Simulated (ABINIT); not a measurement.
# Beyond one shot: Na2H6Pt (Fm-3m), part 3 of 3

How far does self-consistency move the gap of Na2H6Pt (Fm-3m)?

ABINIT 10.8.3; LDA and many-body steps on it, plane waves. Known limits of the many-body steps: not at the basis limit; no spin polarisation; d states lean on the start; no spin-orbit coupling; coarse k mesh.

So far. Step 11 (Self-consistent COHSEX, cycle 3): Against the cycle before, the gap moves by +0.049 eV.

## 14. Self-consistent COHSEX, cycle 4

This step: self-consistent COHSEX on LDA, plane waves, norm-conserving pseudopotentials.

Contents of run.abi:

```
acell 3*1.0 Angstrom
rprim 
  0.000000000000 3.629315950000 3.629315950000
  3.629315950000 0.000000000000 3.629315950000
  3.629315950000 3.629315950000 0.000000000000
ntypat 3
znucl 11 1 78
natom 9
typat 1 1 2 2 2 2 2 2 3
xred 
  0.750000000000 0.750000000000 0.750000000000
  0.250000000000 0.250000000000 0.250000000000
  0.774464350000 0.774464350000 0.225535650000
  0.225535650000 0.774464350000 0.225535650000
  0.774464350000 0.225535650000 0.225535650000
  0.225535650000 0.225535650000 0.774464350000
  0.774464350000 0.225535650000 0.774464350000
  0.225535650000 0.774464350000 0.774464350000
  0.000000000000 0.000000000000 0.000000000000
pp_dirpath "pseudos"
pseudos "Na.upf, H.upf, Pt.upf"
ecut 38
ngkpt 2 2 2
nshiftk 1
shiftk 0 0 0
kptopt 1
chksymbreak 0
istwfk *1
occopt 1
irdwfk 1
optdriver 4
nband 60
gwcalctyp 27
ecutsigx 38
symsigma 0
nkptgw 3
kptgw 
  0.0000000000 0.0000000000 0.0000000000
  0.5000000000 0.0000000000 0.0000000000
  0.5000000000 0.5000000000 0.0000000000
bdgw 
  13 27
  13 27
  13 27
ecuteps 3.2
irdscr 1
irdqps 1
rhoqpmix 0.3
indata_prefix "in"
outdata_prefix "out"
tmpdata_prefix "tmp"
```

The run is started by

```
OMP_NUM_THREADS=1 mpirun -n 4 abinit run.abi > log
```

Numbers of over 12 decimals in the logs are rounded to 6 here.

The program printed:

```text
.Version 10.8.3 of ABINIT. v10.8.2 released Aug 2026.

 Symmetries : space group Fm -3 m (#225); Bravais cF (face-center cubic)
[... echo of the input left out ...]
== DATASET  1 ==================================================================
-   mpi_nproc: 4, omp_nthreads: 1 (-1 if OMP is not activated)

--- !DatasetInfo
iteration_state: {dtset: 1, }
dimensions: {natom: 9, nkpt: 3, mband: 60, nsppol: 1, nspinor: 1, nspden: 1, mpw: 7239, }
cutoff_energies: {ecut:  38.0, pawecutdg:  -1.0, }
[...]
Convergence of QP corrections
 >>>>> For spin  1 <<<<<
.  kptgw no:  1; Maximum DeltaE = (   9.159   4.520) for band index:  4
.  kptgw no:  2; Maximum DeltaE = (   0.018   0.000) for band index:  7
.  kptgw no:  3; Maximum DeltaE = (   0.024  -0.000) for band index:  6

== END DATASET(S) ==============================================================
================================================================================

 -outvars: echo values of variables after computation  --------
           etotal      0.0000000000E+00
            nband          60
             nkpt           3
          spgroup         225
 [... the other variables as echoed above ...]

 Calculation completed.
```

Wall time 11 s (4 MPI ranks of Arm Neoverse V1, shared host); peak memory 1.3 GiB; 42 s of CPU time.

This step gave:

* quasiparticle gap on the points computed: 6.698 eV
* gap of the density functional on the mesh: 3.341 eV
* k of the valence top: 0.5, 0, 0
* k of the conduction bottom: 0.5, 0.5, 0
* least direct quasiparticle gap on the computed points: 7.512 eV

Against the cycle before, the gap moves by −0.015 eV.

## 15. Screening, 2×2×2 mesh, 60 bands, screening to 87.1 eV

This step: RPA screening on LDA, plane waves, norm-conserving pseudopotentials.

run.abi: that of step 14 with these lines changed.

```diff
@@ -30,20 +30,15 @@
 irdwfk 1
-optdriver 4
+optdriver 3
 nband 60
+ecuteps 3.2
+inclvkb 2
+awtr 1
+symchi 1
 gwcalctyp 27
-ecutsigx 38
-symsigma 0
-nkptgw 3
-kptgw 
-  0.0000000000 0.0000000000 0.0000000000
-  0.5000000000 0.0000000000 0.0000000000
-  0.5000000000 0.5000000000 0.0000000000
-bdgw 
-  13 27
-  13 27
-  13 27
-ecuteps 3.2
-irdscr 1
-irdqps 1
-rhoqpmix 0.3
+nfreqre 1
+nfreqim 0
+mbpt_sciss 3.511 eV
+nqptdm 1
+qptdm 
+  0 0 0
 indata_prefix "in"
```

The program printed:

```text
.Version 10.8.3 of ABINIT. v10.8.2 released Aug 2026.

 Symmetries : space group Fm -3 m (#225); Bravais cF (face-center cubic)
[... echo of the input left out ...]
== DATASET  1 ==================================================================
-   mpi_nproc: 4, omp_nthreads: 1 (-1 if OMP is not activated)

--- !DatasetInfo
iteration_state: {dtset: 1, }
dimensions: {natom: 9, nkpt: 3, mband: 60, nsppol: 1, nspinor: 1, nspden: 1, mpw: 7239, }
cutoff_energies: {ecut:  38.0, pawecutdg:  -1.0, }
[...]
[... chi0 elements left out ...]
 For q-point:  0.000010 0.000020 0.000030
  dielectric constant =   3.1058
  dielectric constant without local fields =   3.6214

  Average fulfillment of the sum rule on Im[epsilon] for q-point    1 :     37.59  [%]
[... wings left out ...]
== END DATASET(S) ==============================================================
================================================================================

 -outvars: echo values of variables after computation  --------
           etotal      0.0000000000E+00
            nband          60
             nkpt           3
          spgroup         225
 [... the other variables as echoed above ...]

 Calculation completed.
```

Elapsed: 6.5 s, on 4 MPI ranks; peak memory 1.1 GiB.

Numbers from this step:

```
ε∞ with local fields, on this mesh, along the program's q direction : 3.106
the same without local fields                                       : 3.621
plasma frequency                                                    : 24.61 eV
plane waves in the screening matrix                                 : 169
```

This screening uses the functional's bands under a rigid shift, the mean opening of the cycle before.

## 16. Screening, 2×2×2 mesh, 60 bands, screening to 87.1 eV

This step: RPA screening on LDA from quasiparticle energies and orbitals, plane waves, norm-conserving pseudopotentials.

run.abi: that of step 15 with these lines changed.

```diff
@@ -39,6 +39,7 @@
 nfreqim 0
-mbpt_sciss 3.511 eV
-nqptdm 1
+irdqps 1
+nqptdm 2
 qptdm 
-  0 0 0
+  0.5000000000 0.0000000000 0.0000000000
+  0.5000000000 0.5000000000 0.0000000000
 indata_prefix "in"
```

Contents of mrgscr.stdin:

```
2
merged
q0_SCR
out_SCR
1
```

The run is started by

```
OMP_NUM_THREADS=1 mpirun -n 4 abinit run.abi > log; mrgscr < mrgscr.stdin
```

The program printed:

```text
.Version 10.8.3 of ABINIT. v10.8.2 released Aug 2026.

 Symmetries : space group Fm -3 m (#225); Bravais cF (face-center cubic)
[... echo of the input left out ...]
== DATASET  1 ==================================================================
-   mpi_nproc: 4, omp_nthreads: 1 (-1 if OMP is not activated)

--- !DatasetInfo
iteration_state: {dtset: 1, }
dimensions: {natom: 9, nkpt: 3, mband: 60, nsppol: 1, nspinor: 1, nspden: 1, mpw: 7239, }
cutoff_energies: {ecut:  38.0, pawecutdg:  -1.0, }
[...]
q-point number  2        q = ( 0.500000, 0.500000, 0.000000) [r.l.u.]
--------------------------------------------------------------------------------
[... chi0 elements left out ...]
  Average fulfillment of the sum rule on Im[epsilon] for q-point    3 :     43.99  [%]

== END DATASET(S) ==============================================================
================================================================================

 -outvars: echo values of variables after computation  --------
           etotal      0.0000000000E+00
            nband          60
             nkpt           3
          spgroup         225
 [... the other variables as echoed above ...]

 Calculation completed.
```

Elapsed: 4.1 s, on 4 MPI ranks; peak memory 0.55 GiB; 16 s of CPU time.

Numbers from this step:

```
plasma frequency                    : 24.61 eV
plane waves in the screening matrix : 169
```

This screening reads the quasiparticle levels of the cycle before.

## 17. Self-consistent COHSEX, cycle 5

This step: self-consistent COHSEX on LDA, plane waves, norm-conserving pseudopotentials.

run.abi: that of step 16 with these lines changed.

```diff
@@ -30,16 +30,20 @@
 irdwfk 1
-optdriver 3
+optdriver 4
 nband 60
-ecuteps 3.2
-inclvkb 2
-awtr 1
-symchi 1
 gwcalctyp 27
-nfreqre 1
-nfreqim 0
-irdqps 1
-nqptdm 2
-qptdm 
+ecutsigx 38
+symsigma 0
+nkptgw 3
+kptgw 
+  0.0000000000 0.0000000000 0.0000000000
   0.5000000000 0.0000000000 0.0000000000
   0.5000000000 0.5000000000 0.0000000000
+bdgw 
+  13 27
+  13 27
+  13 27
+ecuteps 3.2
+irdscr 1
+irdqps 1
+rhoqpmix 0.3
 indata_prefix "in"
```

The run is started by

```
OMP_NUM_THREADS=1 mpirun -n 4 abinit run.abi > log
```

The program printed:

```text
.Version 10.8.3 of ABINIT. v10.8.2 released Aug 2026.

 Symmetries : space group Fm -3 m (#225); Bravais cF (face-center cubic)
[... echo of the input left out ...]
== DATASET  1 ==================================================================
-   mpi_nproc: 4, omp_nthreads: 1 (-1 if OMP is not activated)

--- !DatasetInfo
iteration_state: {dtset: 1, }
dimensions: {natom: 9, nkpt: 3, mband: 60, nsppol: 1, nspinor: 1, nspden: 1, mpw: 7239, }
cutoff_energies: {ecut:  38.0, pawecutdg:  -1.0, }
[...]
Convergence of QP corrections
 >>>>> For spin  1 <<<<<
.  kptgw no:  1; Maximum DeltaE = (  -0.000  -0.000) for band index:  9
.  kptgw no:  2; Maximum DeltaE = (   0.014  -0.000) for band index:  8
.  kptgw no:  3; Maximum DeltaE = (  -0.000   0.000) for band index:  9

== END DATASET(S) ==============================================================
================================================================================

 -outvars: echo values of variables after computation  --------
           etotal      0.0000000000E+00
            nband          60
             nkpt           3
          spgroup         225
 [... the other variables as echoed above ...]

 Calculation completed.
```

Elapsed: 11 s, on 4 MPI ranks; peak memory 1.3 GiB.

Numbers from this step:

```
quasiparticle gap on the points computed              : 6.680 eV
gap of the density functional on the mesh             : 3.341 eV
k of the valence top                                  : 0.5, 0, 0
k of the conduction bottom                            : 0.5, 0.5, 0
least direct quasiparticle gap on the computed points : 7.497 eV
```

Against the cycle before, the gap moves by −0.018 eV.

## 18. Screening, 2×2×2 mesh, 60 bands, screening to 87.1 eV

This step: RPA screening on LDA, plane waves, norm-conserving pseudopotentials.

run.abi: that of step 17 with these lines changed.

```diff
@@ -30,20 +30,15 @@
 irdwfk 1
-optdriver 4
+optdriver 3
 nband 60
+ecuteps 3.2
+inclvkb 2
+awtr 1
+symchi 1
 gwcalctyp 27
-ecutsigx 38
-symsigma 0
-nkptgw 3
-kptgw 
-  0.0000000000 0.0000000000 0.0000000000
-  0.5000000000 0.0000000000 0.0000000000
-  0.5000000000 0.5000000000 0.0000000000
-bdgw 
-  13 27
-  13 27
-  13 27
-ecuteps 3.2
-irdscr 1
-irdqps 1
-rhoqpmix 0.3
+nfreqre 1
+nfreqim 0
+mbpt_sciss 3.494 eV
+nqptdm 1
+qptdm 
+  0 0 0
 indata_prefix "in"
```

The program printed:

```text
.Version 10.8.3 of ABINIT. v10.8.2 released Aug 2026.

 Symmetries : space group Fm -3 m (#225); Bravais cF (face-center cubic)
[... echo of the input left out ...]
== DATASET  1 ==================================================================
-   mpi_nproc: 4, omp_nthreads: 1 (-1 if OMP is not activated)

--- !DatasetInfo
iteration_state: {dtset: 1, }
dimensions: {natom: 9, nkpt: 3, mband: 60, nsppol: 1, nspinor: 1, nspden: 1, mpw: 7239, }
cutoff_energies: {ecut:  38.0, pawecutdg:  -1.0, }
[...]
[... chi0 elements left out ...]
 For q-point:  0.000010 0.000020 0.000030
  dielectric constant =   3.1089
  dielectric constant without local fields =   3.6258

  Average fulfillment of the sum rule on Im[epsilon] for q-point    1 :     37.56  [%]
[... wings left out ...]
== END DATASET(S) ==============================================================
================================================================================

 -outvars: echo values of variables after computation  --------
           etotal      0.0000000000E+00
            nband          60
             nkpt           3
          spgroup         225
 [... the other variables as echoed above ...]

 Calculation completed.
```

Run time: 6.6 s. Hardware: 4 MPI ranks; peak memory 1.1 GiB.

Numbers from this step:

```yaml
eps_infinity_with_local_fields_on_this_mesh_along_the_program_s_q_direction: 3.109
the_same_without_local_fields: 3.626
plasma_frequency: 24.61 eV
plane_waves_in_the_screening_matrix: 169
```

This screening uses the functional's bands under a rigid shift, the mean opening of the cycle before.

## 19. Screening, 2×2×2 mesh, 60 bands, screening to 87.1 eV

This step: RPA screening on LDA from quasiparticle energies and orbitals, plane waves, norm-conserving pseudopotentials.

run.abi: that of step 18 with these lines changed.

```diff
@@ -39,6 +39,7 @@
 nfreqim 0
-mbpt_sciss 3.494 eV
-nqptdm 1
+irdqps 1
+nqptdm 2
 qptdm 
-  0 0 0
+  0.5000000000 0.0000000000 0.0000000000
+  0.5000000000 0.5000000000 0.0000000000
 indata_prefix "in"
```

mrgscr.stdin is that of step 16.

The run is started by

```
OMP_NUM_THREADS=1 mpirun -n 4 abinit run.abi > log; mrgscr < mrgscr.stdin
```

The program printed:

```text
.Version 10.8.3 of ABINIT. v10.8.2 released Aug 2026.

 Symmetries : space group Fm -3 m (#225); Bravais cF (face-center cubic)
[... echo of the input left out ...]
== DATASET  1 ==================================================================
-   mpi_nproc: 4, omp_nthreads: 1 (-1 if OMP is not activated)

--- !DatasetInfo
iteration_state: {dtset: 1, }
dimensions: {natom: 9, nkpt: 3, mband: 60, nsppol: 1, nspinor: 1, nspden: 1, mpw: 7239, }
cutoff_energies: {ecut:  38.0, pawecutdg:  -1.0, }
[...]
q-point number  2        q = ( 0.500000, 0.500000, 0.000000) [r.l.u.]
--------------------------------------------------------------------------------
[... chi0 elements left out ...]
  Average fulfillment of the sum rule on Im[epsilon] for q-point    3 :     43.96  [%]

== END DATASET(S) ==============================================================
================================================================================

 -outvars: echo values of variables after computation  --------
           etotal      0.0000000000E+00
            nband          60
             nkpt           3
          spgroup         225
 [... the other variables as echoed above ...]

 Calculation completed.
```

It took 4.1 s on 4 MPI ranks; peak memory 0.55 GiB.

Numbers from this step:

```yaml
plasma_frequency: 24.61 eV
plane_waves_in_the_screening_matrix: 169
```

This screening reads the quasiparticle levels of the cycle before.

## 20. Self-consistent COHSEX, cycle 6

This step: self-consistent COHSEX on LDA, plane waves, norm-conserving pseudopotentials.

run.abi: that of step 19 with these lines changed.

```diff
@@ -30,16 +30,20 @@
 irdwfk 1
-optdriver 3
+optdriver 4
 nband 60
-ecuteps 3.2
-inclvkb 2
-awtr 1
-symchi 1
 gwcalctyp 27
-nfreqre 1
-nfreqim 0
-irdqps 1
-nqptdm 2
-qptdm 
+ecutsigx 38
+symsigma 0
+nkptgw 3
+kptgw 
+  0.0000000000 0.0000000000 0.0000000000
   0.5000000000 0.0000000000 0.0000000000
   0.5000000000 0.5000000000 0.0000000000
+bdgw 
+  13 27
+  13 27
+  13 27
+ecuteps 3.2
+irdscr 1
+irdqps 1
+rhoqpmix 0.3
 indata_prefix "in"
```

The run is started by

```
OMP_NUM_THREADS=1 mpirun -n 4 abinit run.abi > log
```

The program printed:

```text
.Version 10.8.3 of ABINIT. v10.8.2 released Aug 2026.

 Symmetries : space group Fm -3 m (#225); Bravais cF (face-center cubic)
[... echo of the input left out ...]
== DATASET  1 ==================================================================
-   mpi_nproc: 4, omp_nthreads: 1 (-1 if OMP is not activated)

--- !DatasetInfo
iteration_state: {dtset: 1, }
dimensions: {natom: 9, nkpt: 3, mband: 60, nsppol: 1, nspinor: 1, nspden: 1, mpw: 7239, }
cutoff_energies: {ecut:  38.0, pawecutdg:  -1.0, }
[...]
Convergence of QP corrections
 >>>>> For spin  1 <<<<<
.  kptgw no:  1; Maximum DeltaE = (  -0.000   0.000) for band index:  6
.  kptgw no:  2; Maximum DeltaE = (   0.016   0.000) for band index:  6
.  kptgw no:  3; Maximum DeltaE = (   0.016  -0.000) for band index:  6

== END DATASET(S) ==============================================================
================================================================================

 -outvars: echo values of variables after computation  --------
           etotal      0.0000000000E+00
            nband          60
             nkpt           3
          spgroup         225
 [... the other variables as echoed above ...]

 Calculation completed.
```

The job ended after 11 s (4 MPI ranks; peak memory 1.3 GiB; 42 s of CPU time).

Numbers from this step:

| Property | Result |
| --- | --- |
| quasiparticle gap on the points computed | 6.669 eV |
| gap of the density functional on the mesh | 3.341 eV |
| k of the valence top | 0.5, 0, 0 |
| k of the conduction bottom | 0.5, 0.5, 0 |
| least direct quasiparticle gap on the computed points | 7.487 eV |

Against the cycle before, the gap moves by −0.011 eV.

## 21. Side by side

Times are wall times on 4 MPI ranks of Arm Neoverse V1, shared host, good to a factor of about two. A run's time includes the screening step that it read.

| run | mesh | bands | screening cutoff (eV) | DFT gap (eV) | gap on the mesh (eV) | direct (eV) | ε∞ used | time |
| --- | --- | --- | --- | --- | --- | --- | --- | --- |
| G0W0 | 2×2×2 | 60 | 87.1 | 3.341 | 5.465 | 6.337 | 4.10 | 13 s |
| self-consistent COHSEX, cycle 1 | 2×2×2 | 60 | 87.1 | 3.341 | 6.173 | 7.003 | 4.10 | 18 s |
| self-consistent COHSEX, cycle 2 | 2×2×2 | 60 | 87.1 | 3.341 | 6.664 | 7.483 | 3.21 | 21 s |
| self-consistent COHSEX, cycle 3 | 2×2×2 | 60 | 87.1 | 3.341 | 6.713 | 7.527 | 3.11 | 21 s |
| self-consistent COHSEX, cycle 4 | 2×2×2 | 60 | 87.1 | 3.341 | 6.698 | 7.512 | 3.10 | 21 s |
| self-consistent COHSEX, cycle 5 | 2×2×2 | 60 | 87.1 | 3.341 | 6.680 | 7.497 | 3.11 | 21 s |
| self-consistent COHSEX, cycle 6 | 2×2×2 | 60 | 87.1 | 3.341 | 6.669 | 7.487 | 3.11 | 21 s |

## 22. Results

```json
{"G0W0": "5.465 eV", "self-consistent COHSEX, cycle 1": "6.173 eV", "self-consistent COHSEX, cycle 2": "6.664 eV", "self-consistent COHSEX, cycle 3": "6.713 eV", "self-consistent COHSEX, cycle 4": "6.698 eV", "self-consistent COHSEX, cycle 5": "6.680 eV", "self-consistent COHSEX, cycle 6": "6.669 eV", "known limits": "not at the basis limit; no spin polarisation; d states lean on the start; no spin-orbit coupling; coarse k mesh"}
```

**Reading.** Only the bands that the input lists are updated; the others, empty or deep, keep the functional's energies or take a rigid shift. Self-consistent COHSEX ends at 6.67 eV, +1.20 eV from G0W0, after 6 cycles that took 1.9 min beside the first screening; the last moved the gap by 0.011 eV. Bands and cutoff are finite, so the gap is not at the basis limit. The miss can reach some tenths of an eV and take either sign; the mesh is an error of its own. A denser mesh or path gives a starting gap of 3.28 eV: the GW mesh misses a band edge, so its gaps are not the fundamental one. The 2×2×2 mesh is coarse for this cell, which bears on the long-range parts of exchange and screening. In the updated screening the q = 0 part is built from Kohn-Sham bands under a rigid shift, the other q from the quasiparticle levels. The runs have no spin polarisation. For a closed low-spin shell that is the natural state; where a d or f shell is open it is a constraint, and the gap is then not the crystal's own. With d states at the gap, one-shot GW leans hard on its start. The many-body steps are scalar-relativistic: spin-orbit coupling is not in them.

[Paths, hosts, dates, memory and timing lines, banners, echoed tables and standing remarks are left out of the program output.]

[Logs are printed without paths, hosts, clocks, repeated set-up lines and the standing remarks that a program may print on its own settings, such as how far it seeks lower states.]

[Runs of the session that timed out or met a known fault of the program may be left out.]

[Hosts, paths, dates, database ids (printed as entryN), source tags and the programs' standing remarks are cut or masked in the printed files.]

[G0W0 gaps are taken among the corrected bands and points alone; a level outside them can change the order at an edge.]

[Where the unnamed code stands beside ABINIT at settings called matched, ABINIT's density can come from a denser mesh and the files from another edition; pairs whose starting gaps differed by over 0.03 eV were left out, so agreement reads better than it is.]
